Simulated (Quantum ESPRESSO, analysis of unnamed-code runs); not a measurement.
# Calculated records

### Migration in In2O3 (R-3c): V_O hop (2.8 Å), charge 0 (Quantum ESPRESSO)

The cell holds 79 atoms: 32 In and 47 O. Cell: a = 11.552 Å, b = 11.552 Å, c = 11.552 Å, α = 56.8°, β = 56.8°, γ = 56.8°. It derives from In2O3 (space group R-3c). Nearest the centre at fractional (0.375, 0.449, 0.801): O37 at 1.31 Å, In11 at 1.87 Å, In12 at 1.87 Å, O6 at 2.36 Å, O38 at 2.60 Å, O19 at 2.61 Å, In73 at 2.63 Å, In33 at 2.78 Å.

```
method                                  : Quantum ESPRESSO plane-wave DFT, PBEsol, GBRV 1.5 PBEsol potentials; relaxation of all atoms of a defect supercell (and 1 further level or step)
program                                 : Quantum ESPRESSO 7.5
settings of one run                     : cutoff 489.805 eV, 353 bands, potential files O: o_pbesol_v1.2.uspp.F.UPF, In: in_pbesol_v1.4.uspp.F.UPF, valence O: 6.0, In: 13.0 e, potential kinds O: us, In: us, k points zone centre
cost                                    : 3 runs, 1.8 h in all on 4 MPI ranks of Arm Neoverse V1, shared host (the runs of this entry)
notes                                   : Limits: sampling at the zone centre alone can move energies of charged and open-shell states by tenths of an eV or more in cells of this size; spin–orbit coupling, which can matter with heavy atoms, is left out. The cutoff of 36 Ry is under the 40 Ry advised for these potentials.
barrier forward                         : 0.64 eV
barrier backward                        : 0.64 eV
end less start                          : 0.00 eV
hop length                              : 2.63 Å
band iterations, as the log counts them : 10
```

The top of the band lies 0.64 eV above the start and 0.64 eV above the end, which are alike in energy and neighbours. With an assumed prefactor of 1e13 per second it gives one hop a second along this one path at about 250 K; whether such hops link up through the crystal wasn't checked.

[Logs are printed without paths, hosts, clocks, repeated set-up lines and the standing remarks that a program may print on its own settings, such as how far it seeks lower states.]

[Hosts, paths, dates, database ids (printed as entryN), source tags and the programs' standing remarks are cut or masked in the printed files.]
